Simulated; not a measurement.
# Optical response of CsS3I (model structure)

What colour and refractive index does CsS3I (model structure) have at this level of theory? The structure is a model built here, which may or may not match a known phase. It was built so: All O replaced by S and Rb replaced by Cs in the R3m structure of RbIO3.

Program: an electronic-structure code. Level of theory: DFT, PBE, plane-wave PAW, default files, scalar-relativistic, independent-particle optical response without local fields. Results are calculated unless marked as measured.

### Step 1. The structure

The structure is trigonal, space group R3m (No. 160). The conventional cell has a = 7.828 Å, b = 7.828 Å, c = 9.659 Å, α = 90.00°, β = 90.00°, γ = 120.00°. Nearest to Cs lie 12 S at 3.80 to 4.13 Å and 7 I at 4.69 to 4.85 Å. Nearest to I lie 3 S at 2.23 Å and 7 Cs at 4.69 to 4.85 Å. S has 1 I at 2.23 Å and 4 Cs at 3.80 to 4.13 Å nearest. All O replaced by S and Rb replaced by Cs in the R3m structure of RbIO3. Farther neighbours and most contacts between anions are not listed.

### Step 2. Relaxation

The structure was built or cut out here, so it is relaxed before any spectrum is computed.

This step: DFT, PBE, plane-wave PAW, default files, scalar-relativistic, relaxation.

File input.yaml:

```yaml
crystal:
  lattice:
    - [3.91398171, 2.25973839, 3.21950004]
    - [-3.91398171, 2.25973839, 3.21950004]
    - [0.0, -4.51947679, 3.21950004]
  atoms:
    - { symbol: Cs, position: [0.51564295, 0.51564295, 0.51564295] }
    - { symbol: I, position: [0.0010502, 0.0010502, 0.0010502] }
    - { symbol: S, position: [0.60194167, 0.03653259, 0.03653259] }
    - { symbol: S, position: [0.03653259, 0.03653259, 0.60194167] }
    - { symbol: S, position: [0.03653259, 0.60194167, 0.03653259] }
kpoints:
  mp_grid: { grid: [4, 4, 4] }
scf:
  occupations: { method: fermi_dirac, width: 0.05 }
hamiltonian:
  xc: pbe
  pseudopotentials: { kind: paw }
output:
  forces: true
  stress: true
relax:
  f_tol: 0.02
  max_steps: 50
  cell: {}
```

Command:

```sh
> dft run input.yaml --threads 2 --pin off --max-ram 5120MiB --backend cpu --events-out ev --progress --plain --runs-dir out
```

Numbers of over 12 decimals in the logs are rounded to 6 here.

Log:

```text
Engine: dft, x86_64-unknown-linux-gnu
Pseudopotentials: kind: paw
Pseudopotential: Cs, paw, valence charge 9, recommended cutoff 420 eV (normal), Cs.paw
Pseudopotential: I, paw, valence charge 17, recommended cutoff 420 eV (normal), I.paw
Pseudopotential: S, paw, valence charge 6, recommended cutoff 420 eV (normal), S.paw
Functional definition: PBE
  parameter kappa = 0.804
  parameter beta = 0.066725
  exchange = pbe_x(kappa = kappa, mu = beta*pi^2/3)
  correlation = pbe_c(beta = beta)
Crystal: 5 atoms, lattice volume = 170.851 Å³
Basis set: ecut = 420 eV, 3341 PW (Γ), exchange–correlation on 80×80×80 points (8 copies of the dense FFT grid, shifted against one another)
Bands: 27, of which v1, the nominal top of the filled ones, is band 22 counted from 1 (21 counted from 0)
Symmetry: 6 space group operations
Space group: R3m (ITA 160), of the structure as read, at distance tolerance 5.5e-5 Å
k-points: 13 of 64 (time reversal used)
Non-local potential: Cs, projectors of the file, l = 0: 3, l = 1: 2, l = 2: 2, l = 3: 2
Non-local potential: I, projectors of the file, l = 0: 2, l = 1: 2, l = 2: 2, l = 3: 2
Non-local potential: S, projectors of the file, l = 0: 2, l = 1: 2, l = 2: 2
PAW form: soft (Blöchl's): semilocal exchange-correlation on the pseudo side does not see the compensation charge
PAW one-centre angular grid: Cs, 194 points (default); XC on 64 Gauss nodes
PAW one-centre angular grid: I, 590 points (default); XC on 64 Gauss nodes
PAW one-centre angular grid: S, 110 points (default); XC on 64 Gauss nodes
Initial density: superposition of atomic densities (neutral atoms: chi_scale 0, normalization atom), corrected by the library's trained network
Initial wavefunctions: pseudopotential atomic-orbital guess
Functional: x = pbe(κ = 0.804, μ = 0.219515), c = pbe(β = 0.066725)
SCF iter   1: F=—  HF=-15889.351863 eV  |F-HF|=—  |Δ(HF+E_count)|=         —  Δρ=2.86e-3  dr2=2.55e-2  ethr=1.77e-3  ⟨swp⟩=8.4  Hψ=2060  notcnv=0
preconditioner: auto → Resta (q_TF=auto, 2.176 Å⁻¹)  ε∞=3.9  [insulator: Δε(μ)=1.201 eV  Ē_g=9.083 eV  σ=0.050 eV  W_gap=1.00  n_scr=26 (ndim 8)  ℏωp=15.6 eV  f_vac=0.041  D(μ)=0.00/eV (n_scr^D=0)  ε∞_Penn≈3.9]
SCF iter   2: F=—  HF=-15889.344915 eV  |F-HF|=—  |Δ(HF+E_count)|=   6.95e-3  Δρ=1.41e-3  dr2=4.47e-3  ethr=5.80e-5  ⟨swp⟩=2.1  Hψ=797  notcnv=0  defer=5
SCF iter   3: F=—  HF=-15889.344201 eV  |F-HF|=—  |Δ(HF+E_count)|=   7.14e-4  Δρ=3.58e-4  dr2=4.75e-4  ethr=1.02e-5  ⟨swp⟩=2.4  Hψ=636  notcnv=0  defer=5
SCF iter   4: F=—  HF=-15889.344192 eV  |F-HF|=—  |Δ(HF+E_count)|=   8.97e-6  Δρ=1.17e-4  dr2=4.12e-5  ethr=1.08e-6  ⟨swp⟩=2.1  Hψ=486  notcnv=0  defer=5
SCF iter   5: F=—  HF=-15889.344147 eV  |F-HF|=—  |Δ(HF+E_count)|=   4.52e-5  Δρ=2.68e-5  dr2=2.16e-6  ethr=9.37e-8  ⟨swp⟩=2.0  Hψ=504  notcnv=0  defer=5
SCF iter   6: F=—  HF=-15889.344148 eV  |F-HF|=—  |Δ(HF+E_count)|=   1.07e-6  Δρ=1.19e-5  dr2=2.50e-7  ethr=4.92e-9  ⟨swp⟩=2.0  Hψ=631  notcnv=0  defer=5
SCF iter   7: F=-15889.344148 eV  HF=-15889.344148 eV  |F-HF|=1.93e-8  |Δ(HF+E_count)|=   7.49e-8  Δρ=2.96e-6  dr2=1.97e-8  ethr=2.27e-10  ⟨swp⟩=5.0  Hψ=1467  notcnv=0
SCF 1 converged in 7 iterations: F = -15889.344148 eV  dr2 = 1.97e-8
  greatest PAW one-centre occupation: 0.999 electrons in one spin orbital (limit 2), on the I atom at site 1 (counted from 0), in its partial waves of l = 2
relax step   1: F+E_penalty+E_count = -15889.34414820 eV  Δ(F+E_penalty+E_count) = +0.000e0 eV  max|allowed force component| = 1.868e0 eV/Å  Δτ_max = 0.0000 Å  P = +4.134 GPa  Ω = 170.851 Å³  (7 SCF iters, dr2 threshold 1.00e-7 eV, accepted)
Crystal: 5 atoms, lattice volume = 176.585 Å³
Basis set: ecut = 420 eV, 3413 PW (Γ), exchange–correlation on 80×80×80 points (8 copies of the dense FFT grid, shifted against one another)
Initial density: handed on by an earlier stage of this run
Initial wavefunctions: those handed on with the density
iter 1 solved again at ethr=1.61e-3 eV; its pass at ethr=3.10e-3 eV (dr2=7.08e-1 eV) is discarded
SCF iter   1: F=—  HF=-15890.020795 eV  |F-HF|=—  |Δ(HF+E_count)|=         —  Δρ=1.78e-2  dr2=7.11e-1  ethr=1.61e-3  ⟨swp⟩=1.0  Hψ=2280  notcnv=0
preconditioner: auto → Resta (q_TF=auto, 2.164 Å⁻¹)  ε∞=3.9  [insulator: Δε(μ)=0.638 eV  Ē_g=9.316 eV  σ=0.050 eV  W_gap=1.00  n_scr=26 (ndim 8)  ℏωp=15.8 eV  f_vac=0.037  D(μ)=0.00/eV (n_scr^D=0)  ε∞_Penn≈3.9]
SCF iter   2: F=—  HF=-15889.826733 eV  |F-HF|=—  |Δ(HF+E_count)|=   1.94e-1  Δρ=8.41e-3  dr2=1.32e-1  ethr=1.61e-3  ⟨swp⟩=4.0  Hψ=626  notcnv=0
SCF iter   3: F=—  HF=-15889.786567 eV  |F-HF|=—  |Δ(HF+E_count)|=   4.02e-2  Δρ=1.52e-3  dr2=6.32e-3  ethr=3.00e-4  ⟨swp⟩=3.2  Hψ=675  notcnv=0
SCF iter   4: F=—  HF=-15889.786306 eV  |F-HF|=—  |Δ(HF+E_count)|=   2.61e-4  Δρ=4.79e-4  dr2=5.77e-4  ethr=1.44e-5  ⟨swp⟩=2.1  Hψ=609  notcnv=0
SCF iter   5: F=—  HF=-15889.786461 eV  |F-HF|=—  |Δ(HF+E_count)|=   1.56e-4  Δρ=1.72e-4  dr2=6.55e-5  ethr=1.31e-6  ⟨swp⟩=2.8  Hψ=612  notcnv=0
SCF iter   6: F=—  HF=-15889.786820 eV  |F-HF|=—  |Δ(HF+E_count)|=   3.58e-4  Δρ=4.06e-5  dr2=4.22e-6  ethr=1.49e-7  ⟨swp⟩=2.1  Hψ=607  notcnv=0
SCF iter   7: F=—  HF=-15889.786824 eV  |F-HF|=—  |Δ(HF+E_count)|=   3.93e-6  Δρ=1.94e-5  dr2=1.16e-6  ethr=1.14e-9  ⟨swp⟩=6.0  Hψ=1539  notcnv=0
SCF iter   8: F=-15889.786824 eV  HF=-15889.786824 eV  |F-HF|=6.09e-8  |Δ(HF+E_count)|=   6.26e-8  Δρ=4.85e-6  dr2=4.73e-8  ethr=1.14e-9  ⟨swp⟩=5.0  Hψ=1376  notcnv=0
SCF 2 converged in 8 iterations: F = -15889.786824 eV  dr2 = 4.73e-8
relax step   2: F+E_penalty+E_count = -15889.78682375 eV  Δ(F+E_penalty+E_count) = -4.427e-1 eV  max|allowed force component| = 1.562e-1 eV/Å  Δτ_max = 0.1976 Å  P = -0.285 GPa  Ω = 176.585 Å³  energy of the carried Pulay correction = -2.114e-4 eV  (8 SCF iters, dr2 threshold 5.00e-7 eV, accepted)
Crystal: 5 atoms, lattice volume = 176.381 Å³
Basis set: ecut = 420 eV, 3449 PW (Γ), exchange–correlation on 80×80×80 points (8 copies of the dense FFT grid, shifted against one another)
iter 1 solved again at ethr=1.65e-5 eV; its pass at ethr=3.10e-3 eV (dr2=7.26e-3 eV) is discarded
SCF iter   1: F=—  HF=-15889.829316 eV  |F-HF|=—  |Δ(HF+E_count)|=         —  Δρ=1.77e-3  dr2=7.43e-3  ethr=1.65e-5  ⟨swp⟩=2.0  Hψ=2361  notcnv=0
preconditioner: auto → Resta (q_TF=auto, 2.165 Å⁻¹)  ε∞=3.8  [insulator: Δε(μ)=0.670 eV  Ē_g=9.386 eV  σ=0.050 eV  W_gap=1.00  n_scr=26 (ndim 8)  ℏωp=15.8 eV  f_vac=0.038  D(μ)=0.00/eV (n_scr^D=0)  ε∞_Penn≈3.8]
SCF iter   2: F=—  HF=-15889.827567 eV  |F-HF|=—  |Δ(HF+E_count)|=   1.75e-3  Δρ=8.83e-4  dr2=1.95e-3  ethr=1.65e-5  ⟨swp⟩=1.0  Hψ=351  notcnv=0
SCF iter   3: F=—  HF=-15889.827180 eV  |F-HF|=—  |Δ(HF+E_count)|=   3.87e-4  Δρ=1.84e-4  dr2=9.15e-5  ethr=4.43e-6  ⟨swp⟩=2.3  Hψ=530  notcnv=0
SCF iter   4: F=—  HF=-15889.827523 eV  |F-HF|=—  |Δ(HF+E_count)|=   3.43e-4  Δρ=7.58e-5  dr2=1.44e-5  ethr=2.08e-7  ⟨swp⟩=2.1  Hψ=632  notcnv=0
SCF iter   5: F=—  HF=-15889.827532 eV  |F-HF|=—  |Δ(HF+E_count)|=   8.18e-6  Δρ=1.82e-5  dr2=1.10e-6  ethr=3.26e-8  ⟨swp⟩=2.1  Hψ=577  notcnv=0
SCF iter   6: F=-15889.827532 eV  HF=-15889.827532 eV  |F-HF|=7.84e-8  |Δ(HF+E_count)|=   5.44e-7  Δρ=5.25e-6  dr2=5.01e-8  ethr=1.14e-9  ⟨swp⟩=5.0  Hψ=1329  notcnv=0
SCF 3 converged in 6 iterations: F = -15889.827532 eV  dr2 = 5.01e-8
relax step   3: F+E_penalty+E_count = -15889.82753227 eV  Δ(F+E_penalty+E_count) = -4.071e-2 eV  max|allowed force component| = 1.004e-1 eV/Å  Δτ_max = 0.0264 Å  P = -0.121 GPa  Ω = 176.381 Å³  energy of the carried Pulay correction = -2.041e-4 eV  (6 SCF iters, dr2 threshold 5.00e-7 eV, accepted)
[... from here on, the SCF cycles and remarks between the steps are left out ...]
relax step   4: F+E_penalty+E_count = -15889.87607235 eV  Δ(F+E_penalty+E_count) = -4.854e-2 eV  max|allowed force component| = 1.378e-1 eV/Å  Δτ_max = 0.0549 Å  P = +0.295 GPa  Ω = 174.556 Å³  energy of the carried Pulay correction = -1.374e-4 eV  (6 SCF iters, dr2 threshold 5.00e-7 eV, accepted)
relax step   5: F+E_penalty+E_count = -15889.88657884 eV  Δ(F+E_penalty+E_count) = -1.051e-2 eV  max|allowed force component| = 1.143e-1 eV/Å  Δτ_max = 0.0403 Å  P = +0.306 GPa  Ω = 174.594 Å³  energy of the carried Pulay correction = -1.388e-4 eV  (6 SCF iters, dr2 threshold 5.00e-7 eV, accepted)
relax step   6: F+E_penalty+E_count = -15889.89237819 eV  Δ(F+E_penalty+E_count) = -5.799e-3 eV  max|allowed force component| = 3.760e-2 eV/Å  Δτ_max = 0.0602 Å  P = +0.071 GPa  Ω = 176.146 Å³  energy of the carried Pulay correction = -1.955e-4 eV  (6 SCF iters, dr2 threshold 5.00e-7 eV, accepted)
relax step   7: F+E_penalty+E_count = -15889.89509716 eV  Δ(F+E_penalty+E_count) = -2.719e-3 eV  max|allowed force component| = 3.110e-2 eV/Å  Δτ_max = 0.1269 Å  P = -0.008 GPa  Ω = 177.232 Å³  energy of the carried Pulay correction = -2.349e-4 eV  (7 SCF iters, dr2 threshold 8.83e-8 eV, accepted)
relax step   8: F+E_penalty+E_count = -15889.89548894 eV  Δ(F+E_penalty+E_count) = -3.918e-4 eV  max|allowed force component| = 5.381e-3 eV/Å  Δτ_max = 0.0320 Å  P = -0.003 GPa  Ω = 177.578 Å³  energy of the carried Pulay correction = -2.474e-4 eV  (6 SCF iters, dr2 threshold 6.04e-8 eV, accepted)
relax step   9: F+E_penalty+E_count = -15889.89553221 eV  Δ(F+E_penalty+E_count) = -4.327e-5 eV  max|allowed force component| = 3.958e-3 eV/Å  Δτ_max = 0.0082 Å  P = -0.003 GPa  Ω = 177.750 Å³  energy of the carried Pulay correction = -2.536e-4 eV  (8 SCF iters, accepted)
relax step  10: F+E_penalty+E_count = -15889.89848777 eV  Δ(F+E_penalty+E_count) = -2.956e-3 eV  max|allowed force component| = 4.078e-3 eV/Å  Δτ_max = 0.0000 Å  P = +0.034 GPa  Ω = 177.750 Å³  stress off target by 1.01e-1 GPa  SCF on the basis re-selected at this cell (its energy is not comparable with the rows above)  (7 SCF iters)
relax step  11: F+E_penalty+E_count = -15889.89937519 eV  Δ(F+E_penalty+E_count) = -8.874e-4 eV  max|allowed force component| = 6.427e-3 eV/Å  Δτ_max = 0.0319 Å  P = +0.040 GPa  Ω = 179.131 Å³  energy of the carried Pulay correction = -4.415e-5 eV  (7 SCF iters, dr2 threshold 2.53e-8 eV, accepted)
relax step  12: F+E_penalty+E_count = -15889.89958052 eV  Δ(F+E_penalty+E_count) = -2.053e-4 eV  max|allowed force component| = 2.837e-3 eV/Å  Δτ_max = 0.0156 Å  P = +0.013 GPa  Ω = 180.326 Å³  energy of the carried Pulay correction = -8.617e-5 eV  (7 SCF iters, dr2 threshold 1.02e-8 eV, accepted)
iter 1 solved again at ethr=1.24e-6 eV; its pass at ethr=3.10e-3 eV (dr2=5.47e-4 eV) is discarded
SCF iter   1: F=—  HF=-15889.895886 eV  |F-HF|=—  |Δ(HF+E_count)|=         —  Δρ=2.07e-4  dr2=1.79e-6  ethr=1.24e-6  ⟨swp⟩=2.8  Hψ=2883  notcnv=0
eigensolver tolerance schedule: the retry pair's looser diagonalisation over-reported the residual by 305.39 of it (diagonalisation noise at 0.14 of the residual, at the tolerance the schedule requests for it); recorded, not acted on — ethr = c·dr2/N_el stays at c = 1.0e-1
preconditioner: auto → Resta (q_TF=auto, 2.157 Å⁻¹)  ε∞=3.8  [insulator: Δε(μ)=0.693 eV  Ē_g=9.297 eV  σ=0.050 eV  W_gap=1.00  n_scr=26 (ndim 8)  ℏωp=15.6 eV  f_vac=0.081  D(μ)=0.00/eV (n_scr^D=0)  ε∞_Penn≈3.8]
SCF iter   2: F=—  HF=-15889.898639 eV  |F-HF|=—  |Δ(HF+E_count)|=   2.75e-3  Δρ=1.04e-4  dr2=4.43e-7  ethr=4.06e-9  ⟨swp⟩=3.1  Hψ=713  notcnv=0
SCF iter   3: F=—  HF=-15889.899646 eV  |F-HF|=—  |Δ(HF+E_count)|=   1.01e-3  Δρ=1.23e-5  dr2=4.20e-8  ethr=1.01e-9  ⟨swp⟩=2.0  Hψ=573  notcnv=0
SCF iter   4: F=—  HF=-15889.899659 eV  |F-HF|=—  |Δ(HF+E_count)|=   1.34e-5  Δρ=1.39e-6  dr2=1.22e-9  ethr=9.54e-11  ⟨swp⟩=2.0  Hψ=510  notcnv=0
SCF iter   5: F=—  HF=-15889.899660 eV  |F-HF|=—  |Δ(HF+E_count)|=   1.35e-7  Δρ=2.79e-7  dr2=1.38e-10  ethr=2.77e-12  ⟨swp⟩=2.0  Hψ=638  notcnv=0
SCF iter   6: F=-15889.899660 eV  HF=-15889.899660 eV  |F-HF|=2.91e-11  |Δ(HF+E_count)|=   1.63e-9  Δρ=7.97e-8  dr2=1.96e-11  ethr=1.00e-12  ⟨swp⟩=5.0  Hψ=1329  notcnv=0
SCF 13 converged in 6 iterations: F = -15889.899660 eV  dr2 = 1.96e-11
relax step  13: F+E_penalty+E_count = -15889.89965955 eV  Δ(F+E_penalty+E_count) = -7.903e-5 eV  max|allowed force component| = 2.832e-3 eV/Å  Δτ_max = 0.0000 Å  P = +0.013 GPa  Ω = 180.326 Å³  stress off target by 1.38e-2 GPa  SCF on the basis re-selected at this cell (its energy is not comparable with the rows above)  (6 SCF iters)
basis re-selected at this cell: Δ(F+E_penalty+E_count) = -7.903e-5 eV, ΔP = -0.001 GPa vs the last step (what re-selecting the basis moved, of the pressure what is left beyond the Pulay correction that the steps carried, after the strain that the cell walked since its last selection, with what the two solves' SCF thresholds leave and, on support functions, any second-order correction that the steps lacked; it is no m [...]
SCF converged after 6 iterations
Free energy (F): -15889.899660 eV
Harris-Foulkes:  -15889.899660 eV  (|F-HF|=2.91e-11)
Internal energy: -15889.899622 eV  (E = F + TS)
E sigma→0 (E₀):  -15889.899641 eV
Entropy (-TS):   -0.000038 eV (-0.008 meV/atom)
Fermi energy:    3.596954 eV
--- Per-component energies (eV) ---
  E_band       = -548.993889
  E_kinetic    = 647.594889
  E_local      = -3429.256201  (includes V_loc(G=0)·N_el)
  E_nonlocal   = 24.662995
  E_hartree    = 1585.519844
  E_xc         = -591.524630
  E_vxc        = -514.178400  (∫ρ·V_xc dr)
  E_paw        = -11682.051513  (= ΣΔE_a)
  E_vpaw       = -448.856863  (= ΣTr[D̂ρ^β])
  E_aug_tail   = -0.000003  (compensation charges beyond the density's cutoff)
  E_ewald      = -2444.845003
  E_smearing   = -0.000038  (= −TS)
  E_closure    = 0.000000  (closes the sum)
  Σ components = -15889.899660   (vs F -15889.899660, Δ=0.00e0)
--- Forces (eV/Å), atoms counted from 1 ---
  atom   1  Cs    -0.00000000    -0.00000000     0.00061397
  atom   2  I     -0.00000000    -0.00000000     0.00245097
  atom   3  S     -0.00245278    -0.00141611    -0.00102104
  atom   4  S      0.00000000     0.00283222    -0.00102104
  atom   5  S      0.00245278    -0.00141611    -0.00102104
  max |Σ_I F_I| component: 1.82e-6 eV/Å
--- Stress (GPa, compression-positive) ---
        0.013827       0.000000       0.000000
        0.000000       0.013827       0.000000
        0.000000       0.000000       0.009859
  P = ⅓ Tr σ = 0.0125 GPa (0.125 kbar)
--- Relaxed structure (11 steps of the walk, 11 accepted, 2 SCFs on fresh bases) ---
  F+E_penalty+E_count = -15889.89965955 eV   max|allowed force component| = 2.832e-3 eV/Å   (the final SCF, on the basis selected at the relaxed cell)
  cell:  # Å, volume = 180.3263 Å³
    - [3.722941, 2.149441, 3.755745]
    - [-3.722941, 2.149441, 3.755745]
    - [1.402957054912887e-17, -4.298882, 3.755745]
  atoms:
    - { symbol: Cs, position: [0.512880, 0.512880, 0.512880] }
    - { symbol: I, position: [-0.022764, -0.022764, -0.022764] }
    - { symbol: S, position: [0.563254, 0.069165, 0.069165] }
    - { symbol: S, position: [0.069165, 0.069165, 0.563254] }
    - { symbol: S, position: [0.069165, 0.563254, 0.069165] }
```

Elapsed: 46 s, on 2 threads of Intel Xeon Platinum 8488C (Sapphire Rapids), shared host; peak memory 0.46 GiB; 78 s of CPU time.

Step by step:

```tsv
step	energy less that of the first step (eV)	largest force component (eV/Å)	pressure (GPa)	volume (Å³)
1	0.0000	1.8682	4.13	170.85
2	-0.4427	0.1562	-0.29	176.58
3	-0.4834	0.1004	-0.12	176.38
4	-0.5319	0.1378	0.30	174.56
5	-0.5424	0.1143	0.31	174.59
6	-0.5482	0.0376	0.07	176.15
7	-0.5509	0.0311	-0.01	177.23
8	-0.5513	0.0054	0.00	177.58
9	-0.5514	0.0040	0.00	177.75
10*	-0.5543	0.0041	0.03	177.75
11	-0.5552	0.0064	0.04	179.13
12	-0.5554	0.0028	0.01	180.33
13*	-0.5555	0.0028	0.01	180.33
```

Relaxation steps marked * repeat the geometry before them on a plane-wave basis chosen anew for their cell, so energy and pressure can jump there.

The run keeps the 6 symmetry operations that it works with, so distortions that break them were not tested.

```tsv
cell as run	before	after	change
a (Å)	5.549	5.708	+2.9 %
b (Å)	5.549	5.708	+2.9 %
c (Å)	5.549	5.708	+2.9 %
α (°)	89.72	81.41	-9.3 %
β (°)	89.72	81.41	-9.3 %
γ (°)	89.72	81.41	-9.3 %
volume (Å³/atom)	34.17	36.07	+5.5 %
```

The atoms that moved most (Å, as changes of fractional coordinates times the final cell):

```tsv
atom	dx	dy	dz	length
S4	0.000	0.307	0.100	0.322
S5	0.266	-0.153	0.100	0.322
S3	-0.266	-0.153	0.100	0.322
I2	0.000	0.000	-0.268	0.268
Cs1	0.000	0.000	-0.031	0.031
```

The relaxed structure:

```xyz
5
Lattice="3.7229 2.1494 3.7557 -3.7229 2.1494 3.7557 0.0000 -4.2989 3.7557" Properties=species:S:1:pos:R:3 pbc="T T T"
Cs    0.0000    0.0000    5.7787
I     0.0000    0.0000   -0.2565
S     1.8395    1.0620    2.6350
S     0.0000   -2.1240    2.6350
S    -1.8395    1.0620    2.6350
```

The relaxation ends with a largest force component of 0.0028 eV/Å and a pressure of 0.01 GPa.

[end of part 1 of 2]

[Logs are printed without paths, hosts, clocks, repeated set-up lines and the standing remarks that a program may print on its own settings, such as how far it seeks lower states.]

[Hosts, paths, dates, database ids (printed as entryN), source tags and the programs' standing remarks are cut or masked in the printed files.]
